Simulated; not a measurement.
# Preparing SiO2 (P3_221) as a host crystal

Before any defect goes in: SiO2 (P3_221) at rest, and how it screens a charge.

Main program and level: unnamed code; plane-wave PAW DFT, PBEsol; relaxation of the host's cell and atoms, in the first sound run; inputs show where later runs differ.

### Step 1. Set-up

Symmetry: P3_221, No. 154, trigonal system. The conventional cell has a = 4.917 Å, b = 4.917 Å, c = 5.432 Å, α = 90.00°, β = 90.00°, γ = 120.00°. Nearest to Si lie 4 O at 1.61 to 1.62 Å. Nearest to O lie 2 Si at 1.61 to 1.62 Å. Farther neighbours and most contacts between anions are not listed.

### Step 2. Host cell relaxation

Lattice and positions are set free, within the symmetry that the program keeps.

cell/input.yaml reads:

```yaml
crystal:
  lattice:
    - [4.9165578, 0.0, 0.0]
    - [-2.4582789, 4.257864, 0.0]
    - [0.0, 0.0, 5.4316253]
  atoms:
    - { symbol: Si, position: [0.0, 0.46879823, 0.33333333] }
    - { symbol: Si, position: [0.53120177, 0.53120177, 0.0] }
    - { symbol: Si, position: [0.46879823, 0.0, 0.66666667] }
    - { symbol: O, position: [0.14453836, 0.73143979, 0.5478196] }
    - { symbol: O, position: [0.58690143, 0.85546164, 0.88115293] }
    - { symbol: O, position: [0.26856021, 0.41309857, 0.21448627] }
    - { symbol: O, position: [0.41309857, 0.26856021, 0.78551373] }
    - { symbol: O, position: [0.85546164, 0.58690143, 0.11884707] }
    - { symbol: O, position: [0.73143979, 0.14453836, 0.4521804] }
basis:
  ecutwfc: 420
  xc_grid: 2
hamiltonian:
  xc: pbesol
kpoints:
  mp_grid: { grid: [7, 7, 5] }
scf:
  occupations: { method: fixed }
  max_iter: 100
relax:
  f_tol: 0.005
  max_steps: 60
  cell: {}
output:
  forces: true
  stress: true
checkpoint:
  write: "../cell.run"
  compress: false
  write_wavefunctions: false
  write_every: 100000
```

On the command line:

```sh
dft run input.yaml --threads 8 --pin off --max-ram 22609MiB --backend cpu --events-out ev --progress --plain --runs-dir out
```

Numbers of over 12 decimals in the logs are rounded to 6 here.

Output:

```text
[... repeated set-up lines and file paths are left out, and long positions are rounded to six places ...]
Engine: dft, aarch64-unknown-linux-gnu
Pseudopotentials: kind: paw
Pseudopotential: Si, paw, valence charge 4, recommended cutoff 420 eV (normal), Si.paw
Pseudopotential: O, paw, valence charge 6, recommended cutoff 420 eV (normal), O.paw
Functional definition: PBEsol
  exchange = pbesol_x
  correlation = pbesol_c
Crystal: 9 atoms, lattice volume = 113.706 Å³
Basis set: ecut = 420 eV, 2209 PW (Γ), exchange–correlation on 72×72×80 points (8 copies of the dense FFT grid, shifted against one another)
Bands: 33, of which v1, the nominal top of the filled ones, is band 24 counted from 1 (23 counted from 0)
Symmetry: 6 space group operations
Space group: P3221 (ITA 154), of the structure as read, at distance tolerance 4.8e-5 Å
k-points: 32 of 245 (time reversal used)
Non-local potential: Si, projectors of the file, l = 0: 2, l = 1: 2, l = 2: 2
Non-local potential: O, projectors of the file, l = 0: 2, l = 1: 2, l = 2: 1
PAW form: soft (Blöchl's): semilocal exchange-correlation on the pseudo side does not see the compensation charge
PAW frozen core: Si, regenerated for the run's functional, and the local potential with it (the file was generated under x = pbe(κ = 0.804, μ = 0.219515), c = pbe(β = 0.066725))
PAW frozen core: O, regenerated for the run's functional, and the local potential with it (the file was generated under x = pbe(κ = 0.804, μ = 0.219515), c = pbe(β = 0.066725))
PAW one-centre angular grid: Si, 110 points (default); XC on 64 Gauss nodes
PAW one-centre angular grid: O, 110 points (default); XC on 64 Gauss nodes
Initial density: superposition of atomic densities (neutral atoms: chi_scale 0, normalization atom), corrected by the library's trained network
Initial wavefunctions: pseudopotential atomic-orbital guess
Functional: x = pbesol(κ = 0.804, μ = 0.123457), c = pbesol(β = 0.046)
SCF iter   1: F=—  HF=-5239.863798 eV  |F-HF|=—  |Δ(HF+E_count)|=         —  Δρ=1.22e-2  dr2=1.29e-1  ethr=1.77e-3  ⟨swp⟩=5.0  Hψ=4832  notcnv=0  defer=198
preconditioner: auto → Resta (q_TF=auto, 2.363 Å⁻¹)  ε∞=3.1  [insulator: Δε(μ)=5.722 eV  Ē_g=16.741 eV  n_scr=22 (ndim 8)  ℏωp=24.1 eV  f_vac=0.112  ε∞_Penn≈3.1]
SCF iter   2: F=—  HF=-5239.827016 eV  |F-HF|=—  |Δ(HF+E_count)|=   3.68e-2  Δρ=1.68e-3  dr2=1.20e-3  ethr=2.69e-4  ⟨swp⟩=2.0  Hψ=1880  notcnv=0  defer=223
SCF iter   3: F=—  HF=-5239.827363 eV  |F-HF|=—  |Δ(HF+E_count)|=   3.46e-4  Δρ=7.73e-4  dr2=4.44e-4  ethr=2.50e-6  ⟨swp⟩=2.0  Hψ=1623  notcnv=0  defer=191
automatic band count: iteration 3 solves 32 bands in place of 33: the levels show a gap, and the empty bands left out lie too high to hold charge; the band table lists the bands solved (type scf.n_extra_bands for more)
SCF iter   4: F=—  HF=-5239.827607 eV  |F-HF|=—  |Δ(HF+E_count)|=   2.44e-4  Δρ=1.64e-4  dr2=2.88e-5  ethr=9.26e-7  ⟨swp⟩=2.2  Hψ=1463  notcnv=0  defer=191
SCF iter   5: F=—  HF=-5239.827629 eV  |F-HF|=—  |Δ(HF+E_count)|=   2.24e-5  Δρ=2.34e-5  dr2=9.55e-7  ethr=5.99e-8  ⟨swp⟩=3.0  Hψ=2062  notcnv=0  defer=133
SCF iter   6: F=-5239.827631 eV  HF=-5239.827631 eV  |F-HF|=4.96e-8  |Δ(HF+E_count)|=   2.29e-6  Δρ=3.70e-6  dr2=1.56e-8  ethr=2.08e-10  ⟨swp⟩=5.0  Hψ=3886  notcnv=0
SCF 1 converged in 6 iterations: F = -5239.827631 eV  dr2 = 1.56e-8
  greatest PAW one-centre occupation: 0.861 electrons in one spin orbital (limit 2), on the O atom at site 8 (counted from 0), in its partial waves of l = 0
relax step   1: F+E_penalty+E_count = -5239.82763138 eV  Δ(F+E_penalty+E_count) = +0.000e0 eV  max|allowed force component| = 1.524e-1 eV/Å  Δτ_max = 0.0000 Å  P = +2.643 GPa  Ω = 113.706 Å³  (6 SCF iters, dr2 threshold 1.00e-7 eV, accepted)
[... the SCF cycles and remarks between the steps are left out from here to the last step ...]
relax step   2: F+E_penalty+E_count = -5239.83403458 eV  Δ(F+E_penalty+E_count) = -6.403e-3 eV  max|allowed force component| = 9.408e-2 eV/Å  Δτ_max = 0.0022 Å  P = +1.367 GPa  Ω = 114.480 Å³  energy of the carried Pulay correction = -3.079e-3 eV  (5 SCF iters, dr2 threshold 9.00e-7 eV, accepted)
relax step   3: F+E_penalty+E_count = -5239.83463795 eV  Δ(F+E_penalty+E_count) = -6.034e-4 eV  max|allowed force component| = 2.805e-2 eV/Å  Δτ_max = 0.0032 Å  P = -0.009 GPa  Ω = 115.320 Å³  energy of the carried Pulay correction = -6.399e-3 eV  (5 SCF iters, dr2 threshold 9.00e-7 eV, accepted)
relax step   4: F+E_penalty+E_count = -5239.83556762 eV  Δ(F+E_penalty+E_count) = -9.297e-4 eV  max|allowed force component| = 3.042e-3 eV/Å  Δτ_max = 0.0031 Å  P = -0.002 GPa  Ω = 115.157 Å³  energy of the carried Pulay correction = -5.754e-3 eV  (5 SCF iters, dr2 threshold 4.92e-8 eV, accepted)
relax step   5: F+E_penalty+E_count = -5239.84152492 eV  Δ(F+E_penalty+E_count) = -5.957e-3 eV  max|allowed force component| = 2.867e-3 eV/Å  Δτ_max = 0.0000 Å  P = +0.096 GPa  Ω = 115.157 Å³  stress off target by 1.10e-1 GPa  SCF on the basis re-selected at this cell (its energy is not comparable with the rows above)  (5 SCF iters)
relax step   6: F+E_penalty+E_count = -5239.84075248 eV  Δ(F+E_penalty+E_count) = +7.724e-4 eV  max|allowed force component| = 1.356e-3 eV/Å  Δτ_max = 0.0038 Å  P = +0.013 GPa  Ω = 115.368 Å³  energy of the carried Pulay correction = -8.471e-4 eV  (5 SCF iters, dr2 threshold 3.02e-8 eV, accepted)
iter 1 solved again at ethr=4.07e-8 eV; its pass at ethr=3.10e-3 eV (dr2=1.95e-5 eV) is discarded
SCF iter   1: F=—  HF=-5239.841769 eV  |F-HF|=—  |Δ(HF+E_count)|=         —  Δρ=1.98e-5  dr2=7.47e-8  ethr=4.07e-8  ⟨swp⟩=3.1  Hψ=7680  notcnv=0  defer=223
SCF iter   2: F=—  HF=-5239.841763 eV  |F-HF|=—  |Δ(HF+E_count)|=   6.10e-6  Δρ=9.33e-6  dr2=2.09e-8  ethr=1.56e-10  ⟨swp⟩=2.0  Hψ=1746  notcnv=0  defer=209
SCF iter   3: F=—  HF=-5239.841763 eV  |F-HF|=—  |Δ(HF+E_count)|=   3.23e-8  Δρ=3.04e-6  dr2=2.90e-9  ethr=4.36e-11  ⟨swp⟩=2.9  Hψ=1733  notcnv=0  defer=209
SCF iter   4: F=—  HF=-5239.841763 eV  |F-HF|=—  |Δ(HF+E_count)|=   4.04e-9  Δρ=3.52e-7  dr2=2.36e-10  ethr=6.04e-12  ⟨swp⟩=2.0  Hψ=1502  notcnv=0  defer=209
SCF iter   5: F=-5239.841763 eV  HF=-5239.841763 eV  |F-HF|=0.00e0  |Δ(HF+E_count)|=  3.38e-10  Δρ=1.09e-7  dr2=8.85e-12  ethr=1.00e-12  ⟨swp⟩=4.6  Hψ=3509  notcnv=0
SCF 7 converged in 5 iterations: F = -5239.841763 eV  dr2 = 8.85e-12
relax step   7: F+E_penalty+E_count = -5239.84176272 eV  Δ(F+E_penalty+E_count) = -1.010e-3 eV  max|allowed force component| = 1.352e-3 eV/Å  Δτ_max = 0.0000 Å  P = +0.019 GPa  Ω = 115.368 Å³  stress off target by 2.33e-2 GPa  SCF on the basis re-selected at this cell (its energy is not comparable with the rows above)  (5 SCF iters)
basis re-selected at this cell: Δ(F+E_penalty+E_count) = -1.010e-3 eV, ΔP = +0.007 GPa vs the last step (what re-selecting the basis moved, of the pressure what is left beyond the Pulay correction that the steps carried, after the strain that the cell walked [...]
SCF converged after 5 iterations
Free energy (F): -5239.841763 eV
Harris-Foulkes:  -5239.841763 eV  (|F-HF|=0.00e0)
Internal energy: -5239.841763 eV  (E = F + TS)
E sigma→0 (E₀):  -5239.841763 eV
Fermi energy:    2.269101 eV
--- Per-component energies (eV) ---
  E_band       = -215.530652
  E_kinetic    = 1202.287778
  E_local      = -2960.256818  (includes V_loc(G=0)·N_el)
  E_nonlocal   = 362.864752
  E_hartree    = 1057.406013
  E_xc         = -604.454264
  E_vxc        = -705.759895  (∫ρ·V_xc dr)
  E_paw        = -2417.623747  (= ΣΔE_a)
  E_vpaw       = -229.494190  (= ΣTr[D̂ρ^β])
  E_aug_tail   = 0.015587  (compensation charges beyond the density's cutoff)
  E_ewald      = -1880.387474
  E_core_change = 0.306409  (= ΣΔE_core)
  E_smearing   = -0.000000  (= −TS)
  E_closure    = 0.000000  (closes the sum)
  Σ components = -5239.841763   (vs F -5239.841763, Δ=0.00e0)
--- Forces (eV/Å), atoms counted from 1 ---
  atom   1  Si     0.00067624    -0.00117129     0.00000000
  atom   2  Si     0.00067624     0.00117129    -0.00000000
  atom   3  Si    -0.00135249     0.00000000    -0.00000000
  atom   4  O     -0.00022591     0.00042427    -0.00075860
  atom   5  O      0.00048038    -0.00001649    -0.00075860
  atom   6  O     -0.00025447    -0.00040777    -0.00075860
  atom   7  O     -0.00022591    -0.00042427     0.00075860
  atom   8  O     -0.00025447     0.00040777     0.00075860
  atom   9  O      0.00048038     0.00001649     0.00075860
  max |Σ_I F_I| component: 7.80e-17 eV/Å
--- Stress (GPa, compression-positive) ---
        0.023332       0.000000       0.000000
        0.000000       0.023332       0.000000
        0.000000       0.000000       0.011484
  P = ⅓ Tr σ = 0.0194 GPa (0.194 kbar)
--- Relaxed structure (5 steps of the walk, 5 accepted, 2 SCFs on fresh bases) ---
  F+E_penalty+E_count = -5239.84176272 eV   max|allowed force component| = 1.352e-3 eV/Å   (the final SCF, on the basis selected at the relaxed cell)
  cell:  # Å, volume = 115.3680 Å³
    - [4.947987, -2.3262016327328566e-18, 0]
    - [-2.473993, 4.285082, 0]
    - [0, 0, 5.441239]
  atoms:
    - { symbol: Si, position: [2.7755575615628914e-17, 0.470374, 0.333333] }
    - { symbol: Si, position: [0.529626, 0.529626, 0] }
    - { symbol: Si, position: [0.470374, 0, 0.666667] }
    - { symbol: O, position: [0.145608, 0.733065, 0.547806] }
    - { symbol: O, position: [0.587457, 0.854392, 0.881140] }
    - { symbol: O, position: [0.266935, 0.412543, 0.214473] }
    - { symbol: O, position: [0.412543, 0.266935, 0.785527] }
    - { symbol: O, position: [0.854392, 0.587457, 0.118860] }
    - { symbol: O, position: [0.733065, 0.145608, 0.452194] }
```

Run time: 8.7 s. Hardware: 8 threads of Arm Neoverse V2, shared host; peak memory 0.51 GiB; 62 s of CPU time.

The steps of the relaxation:

```csv
step,energy less that of the first step (eV),largest force component (eV/Å),pressure (GPa),volume (Å³)
1,0.0000,0.1524,2.64,113.71
2,-0.0064,0.0941,1.37,114.48
3,-0.0070,0.0280,-0.01,115.32
4,-0.0079,0.0030,0.00,115.16
5,-0.0139,0.0029,0.10,115.16
6,-0.0131,0.0014,0.01,115.37
7*,-0.0141,0.0014,0.02,115.37
```

Relaxation steps marked * repeat the geometry before them on a plane-wave basis chosen anew for their cell, so energy and pressure can jump there. The log counts 2 steps on a newly chosen plane-wave basis, not all of them marked here; energy and pressure can jump at such steps.

The run keeps the 6 symmetry operations that it works with, so distortions that break them were not tested.

```csv
"conventional cell, symmetrised",before,after,change
a (Å),4.917,4.948,+0.6 %
b (Å),4.917,4.948,+0.6 %
c (Å),5.432,5.441,+0.2 %
volume (Å³/atom),12.63,12.82,+1.5 %
```

This step gave:

- pressure: 0.01938 GPa

The relaxation ends with a largest force component of 0.0014 eV/Å and a pressure of 0.02 GPa.

(Part 1 of 2 ends here.)

[Logs are printed without paths, hosts, clocks, repeated set-up lines and the standing remarks that a program may print on its own settings, such as how far it seeks lower states.]

[Hosts, paths, dates, database ids (printed as entryN), source tags and the programs' standing remarks are cut or masked in the printed files.]

[Runs of the host that timed out are not shown.]

[For some hosts the program warned that the k-mesh of the response run may be too coarse for force constants and the static dielectric constant; such warnings are not always shown.]
